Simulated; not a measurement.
# H_i (bond centre, by N) (−1) in a 54-atom cell of GaN (F-43m), part 2 of 2

Aim: the structure, spin and electronic states of H_i (bond centre, by N) in GaN (F-43m) with charge −1. The model is a cell of 54 host atoms with 1 H put in.

Plane-wave PAW DFT, r2SCAN; relaxation and single points of a defect supercell at fixed charge in a uniform background.

So far: The structure; Relaxing the atoms, r2SCAN.

### Step 3. Single point on the relaxed structure

Level of this step: plane-wave PAW DFT, r2SCAN; single point of a charged defect supercell on the structure relaxed with r2SCAN.

This run also reports how far each state near the gap is spread, and the spin density at the nuclei.

The input, qm1_M2.point/input.yaml:

```yaml
crystal:
  checkpoint: "../qm1_M2.relax.run"
  host: checkpoint
total_charge: -1
basis:
  ecutwfc: 500
  xc_grid: 2
hamiltonian:
  xc: r2scan
kpoints:
  mp_grid: { grid: [2, 2, 2], shift: [0.5, 0.5, 0.5] }
magnetization:
  spin_polarized: true
  initial_magnetization: 2
  spin_locking: { lock_magnetization: hard }
scf:
  occupations: { method: fixed }
  max_iter: 80
output:
  forces: true
  eigenvalues: true
  charged_corrections:
    epsilon: 6.01
    static_epsilon: 10.56
    defect_position: [0.375, 0.541667, 0.375]
  eigenstates: { localisation: true }
  populations: true
  efg: {}
checkpoint:
  read: "../qm1_M2.relax.run"
  write: "../qm1_M2.point.run"
  compress: false
  write_wavefunctions: false
  write_every: 100000
```

Started as:

```
> dft run input.yaml --threads 4 --pin off --max-ram 7536MiB --backend cpu --events-out ev --progress --plain --runs-dir out
```

Numbers of over 12 decimals in the logs are rounded to 6 here.

Output:

```text
[...]
crystal.checkpoint: the structure is that of <dir>, a `relax` run, at its step 11: its result, under r2scan at a charge of -1 e; 55 atoms read, 0 with a starting moment; crystal.structure_sha256 for this input is
[...]
Crystal: 55 atoms, lattice volume = 614.323 Å³
Basis set: ecut = 500 eV, 15593 PW (Γ), exchange–correlation on 144×144×144 points (8 copies of the dense FFT grid, shifted against one another)
Bands: 300, of which v1, the nominal top of the filled ones, is band 244 counted from 1 (243 counted from 0)
Symmetry: 1 space group operations
[...]
k-points: 4 of 8 (time reversal used)
[...]
Stability of the state it starts from, as read at its close in the collinear treatment: not read, because the mixer in use, unlike msr1, does not test its closes by its own steps (another_mixer); its run was given moments
Starting moments: Σ|m| = 2 μB on 55 of 55 sites; this step starts from the density that it was given
[...]
SCF iter   1: F=—  HF=-112761.797756 eV  |F-HF|=—  |Δ(HF+E_count)|=         —  Δρ=4.99e-7 (↑4.95e-7 ↓4.99e-7)  dr2=5.61e-9  dr2_τ=3.41e-11  dr2_m=2.13e-11  M=2.000 μB ∫|m|=2.111 μB  β_m=1.20  ethr=3.64e-12  ⟨swp⟩=3.5  Hψ=5921  notcnv=0
[...]
SCF iter   2: F=-112761.797756 eV  HF=-112761.797756 eV  |F-HF|=3.81e-9  |Δ(HF+E_count)|=   3.71e-9  Δρ=3.80e-7 (↑3.80e-7 ↓3.73e-7)  dr2=3.12e-9  dr2_τ=1.85e-11  dr2_m=1.97e-12  M=2.000 μB ∫|m|=2.111 μB  ethr=1.15e-12  ⟨swp⟩=2.5  Hψ=4472  notcnv=0
SCF 1 converged in 2 iterations: F = -112761.797756 eV  dr2 = 3.12e-9
[...]
this state was not tested for a lower state beside it, because the mixer in use, unlike msr1, does not test its closes by its own steps (another_mixer; see scf.mixing.algorithm and scf.lower_state_search)
SCF converged after 2 iterations
Magnetization: 2.0000 μB (245.0000 up, 243.0000 down)
Absolute magnetization: 2.0986 μB (∫|ρ↑−ρ↓|, with the PAW one-centre terms)
[...]
Per-site moments (μB) at R_I (Å): [(0.00223682, 0.796398), (0.039445, 0.793717), (0.00881318, 0.799062), [... 52 left out ...]
Free energy (F): -112761.797756 eV
[...]
Internal energy: -112761.797756 eV  (E = F + TS)
E sigma→0 (E₀):  -112761.797756 eV
Fermi energy:    12.639664 (↑ 12.982836, ↓ 9.413468) eV
[...]
--- Forces (eV/Å), atoms counted from 1 ---
  atom   1  Ga    -0.00270092    -0.00433328    -0.00309097
  atom   2  N      0.00119163     0.00955880     0.00076118
  [... 13 atoms left out ...]
  atom  16  N     -0.00574976     0.00648848     0.01324848
  [... 9 atoms left out ...]
  atom  26  N     -0.00150393     0.00119309    -0.00204218
  atom  27  Ga     0.00409490    -0.00402380     0.00424372
  atom  28  N      0.00149330    -0.00168895     0.00116461
  atom  29  Ga     0.00474600    -0.00291772     0.00382425
  [... 2 atoms left out ...]
  atom  32  N      0.01504392     0.00554519    -0.00397446
  atom  33  Ga     0.00421901    -0.00505934     0.00403291
  atom  34  N     -0.00675039    -0.01422858    -0.00593076
  [... 10 atoms left out ...]
  atom  45  Ga     0.00462886    -0.00389755     0.00353004
  [... 9 atoms left out ...]
  atom  55  H      0.00804314    -0.00722434     0.00708891
  max |Σ_I F_I| component: 2.18e-3 eV/Å
--- PAW observables at the nuclei: V_zz in 10²¹ V/m², potentials from the cell's mean, atoms counted from 1 ---
  [... 30 lines on atoms farther from the defect left out ...]
  atom  16  N  V_zz =    -1.536527   η = 0.6109   by run symmetry: allowed
            electrostatic potential = -518.314066 V   contact ρ = 1411.342456 e/Å³   contact ρ_s (e/Å³): all electrons +1.756008, valence +1.809890
  [... 18 lines on atoms farther from the defect left out ...]
  atom  26  N  V_zz =    -0.309057   η = 0.2812   by run symmetry: allowed
[...]
atom  27  Ga V_zz =    -2.591631   η = 0.3368   by run symmetry: allowed
[...]
atom  28  N  V_zz =    +1.490310   η = 0.0212   by run symmetry: allowed
[...]
atom  29  Ga V_zz =    -2.602114   η = 0.3149   by run symmetry: allowed
[...]
atom  32  N  V_zz =    -1.535885   η = 0.6112   by run symmetry: allowed
[...]
atom  33  Ga V_zz =    -0.882019   η = 0.0289   by run symmetry: allowed
[...]
atom  34  N  V_zz =    -1.479387   η = 0.6891   by run symmetry: allowed
[...]
atom  45  Ga V_zz =    -2.605787   η = 0.3178   by run symmetry: allowed
[...]
atom  55  H  V_zz =    +3.068349   η = 0.0001   by run symmetry: allowed
[...]
--- Charged-cell corrections in eV (Makov–Payne, q = -1.000 e, ε = 6.010 of the electrons, 10.560 with the ions) ---
[...]
E_corr1          = +0.407025  (monopole, q²α_M/2εL)
  F Makov-Payne    = n/a  (the rows are of the electrons' constant alone; dft place-levels tells what screens the charge)
[...]
--- Band table (eV; the first three rows and the last of 8) ---
[...]
[... further k-points left out ...]
--- Löwdin populations: 55 sites ---
  site symbol       q [e]    m [muB]
     0     Ga     12.2081     0.0121
     1      N      5.7836     0.0500
  [... 13 atoms left out ...]
    15      N      5.7781     0.1151
  [... 9 atoms left out ...]
    25      N      5.7817     0.0146
    26     Ga     12.1954     0.0131
    27      N      5.7534     0.1444
    28     Ga     12.1959     0.0132
  [... 2 atoms left out ...]
    31      N      5.7781     0.1152
    32     Ga     12.5529     0.5361
    33      N      5.7781     0.1155
  [... 10 atoms left out ...]
    44     Ga     12.1959     0.0132
  [... 9 atoms left out ...]
    54      H      0.7913     0.0280
  spilling = 0.002362 (of n_electrons = 488.000000)
```

Elapsed: 2 min, on 4 threads of Arm Neoverse V1, shared host; peak memory 4.8 GiB.

States next to the filling edge at the first k-point, on the run's own zero (eigenstates.tsv). The participation number counts the atoms that a state is spread over, of 55; bands count from 0.

```csv
spin,band,energy (eV),occupation,participation,largest share on,share
down,237,8.707,1.00,30.5,N34,0.07
down,238,8.779,1.00,28.1,N16,0.08
down,239,8.962,1.00,32.3,N34,0.07
down,240,8.964,1.00,34.4,N16,0.05
down,241,9.375,1.00,35.4,N6,0.04
down,242,9.414,1.00,34.7,N24,0.04
down,243,12.296,0.00,53.8,N34,0.02
down,244,13.625,0.00,20.7,Ga33,0.17
down,245,13.955,0.00,27.2,H55,0.10
down,246,14.090,0.00,51.6,Ga41,0.03
down,247,14.196,0.00,49.8,Ga25,0.03
up,239,8.897,1.00,34.3,N22,0.05
up,240,8.909,1.00,35.2,N40,0.05
up,241,9.324,1.00,34.6,N48,0.04
up,242,9.359,1.00,35.1,N24,0.04
up,243,12.004,1.00,36.4,Ga33,0.08
up,244,12.494,1.00,12.3,Ga33,0.21
up,245,13.309,0.00,20.8,Ga33,0.12
up,246,14.011,0.00,52.1,Ga41,0.03
up,247,14.136,0.00,50.2,Ga7,0.03
up,248,14.187,0.00,49.1,Ga13,0.03
up,249,14.348,0.00,46.4,Ga47,0.04
```

Under r2SCAN at the first k-point of a 2×2×2 shifted mesh, the highest filled state is spin up, spread over 12 of 55 atoms, and the lowest empty one, 0.20 eV below it, is spin down, spread over 54 of 55 atoms.

Löwdin populations of the atoms near the centre, and their excess over far atoms of the same element, which can also hold differences between inequivalent host sites (the log counts sites from 0):

```csv
atom,distance from the centre (Å),electrons,excess
H55,0.30,0.791,-
N28,1.35,5.753,-0.029
Ga33,1.53,12.553,0.343
Ga27,2.53,12.195,-0.015
Ga29,2.54,12.196,-0.014
Ga45,2.54,12.196,-0.014
N32,2.55,5.778,-0.005
N16,2.55,5.778,-0.005
```

The largest moments in the atoms' spheres: N32 0.10, N16 0.10, N34 0.10, Ga33 0.07, N28 0.05, N20 0.04 μB.

Isotropic hyperfine couplings from the contact spin densities (Fermi contact term with core polarisation, no dipolar part), the largest:

```csv
atom,isotope,distance from the centre (Å),contact spin density (e/Å³),A (MHz)
Ga33,69Ga,1.53,10.6,845.9
Ga31,69Ga,3.32,0.652,52.0
Ga15,69Ga,3.32,0.652,52.0
Ga35,69Ga,3.33,0.639,50.9
Ga51,69Ga,3.33,0.639,50.9
N28,14N,1.35,1.91,45.7
Ga17,69Ga,3.32,0.567,45.2
Ga49,69Ga,3.32,0.567,45.2
Ga25,69Ga,5.11,0.564,44.9
Ga9,69Ga,5.11,0.563,44.9
```

From the caveats of place-levels on the r2SCAN run of this state at a 2×2×2 shifted mesh, each cut to its opening words:

- charge −1 (2 μB): it parts from the run at its places by a charge that spreads by about 1.5 Å along one vector (1.3 Å or more is wide), by its potential at epsilon 6.01, taken [...]
- charge −1 (2 μB): its alignment with the host at atomic sites is doubtful: the mean over the far sites moves by +0.0604 eV from their farther parts to their nearer, more than [...]
- charge −1 (2 μB): the far atoms show a dipole or second moment of the defect's charge, for which the correction takes or leaves out 0.074 eV: further moments aren't read, and [...]
- charge −1 (2 μB): its displacements don't fall off away from the defect: farther atoms stand 0.014 Å off the host's places
- charge −1 (2 μB): its moments are held at its close (magnetization.spin_locking), by a field of 0.099 eV a Bohr magneton, and its energy and levels are of the state that this [...]
- charge −1 (2 μB): flagged: stability check not made

### Step 4. What came out

```yaml
charge: −1
total_moment: 2.00 μB, locked in the input
energy_over_the_lowest_state_of_this_charge_uncorrected: 0.17 eV
energy_gained_in_the_first_finished_relaxation_of_this_state_as_set_up: 12.07 eV, from the start as set up
largest_displacement_from_the_places_given_at_the_start: 0.55 Å
neighbours_of_h55: N 1.05, Ga 1.82, Ga 2.35, Ga 2.35, Ga 2.35, N 2.76, N 2.76, N 2.76 Å
highest_filled_state_at_the_first_k_point: spin up, spread over 12 of 55 atoms
lowest_empty_state_at_the_first_k_point: 0.20 eV below it, spin down, spread over 54 of 55 atoms
```

At charge −1 the cell relaxes by 12.07 eV from its start (a figure that depends in part on that start) in its first finished relaxation; after the last one (r2SCAN) atoms stand up to 0.55 Å from the places given at the start; at the first k-point the highest filled state is spread over 12 of 55 atoms and the lowest empty one lies 0.20 eV below it. place-levels (r2SCAN) holds charge −1 at 0 μB (lowest) and 2 μB (0.15 eV over the lowest), and puts (0/−1) at 2.17 eV (with band filling) (no change of the lowest state) above the valence top, with a gap of 2.17 eV. Another run of this charge, with another spin or start, lies 0.17 eV lower under r2SCAN at a 2×2×2 shifted mesh, a margin that sampling or further relaxation can turn. The energy fell by 12.070 eV from the randomly displaced start; against the sites as typed, Ga33 ends farthest off, by 0.55 Å, once the mean shift is taken out. Under r2SCAN the spin or a carrier reads as spread out; as far as it is, those hyperfine couplings shrink as the cell grows and aren't those of a centre alone. Limits: r2SCAN makes the gap too small and tends to spread out bound carriers.

[Logs are printed without paths, hosts, clocks, repeated set-up lines and the standing remarks that a program may print on its own settings, such as how far it seeks lower states.]

[Hosts, paths, dates, database ids (printed as entryN), source tags and the programs' standing remarks are cut or masked in the printed files.]

[A defect's name tells the site on which it was built; relaxed atoms can leave that site.]

[For some hosts the program warned that the k-mesh of the response run may be too coarse for force constants and the static dielectric constant; such warnings are not shown here.]
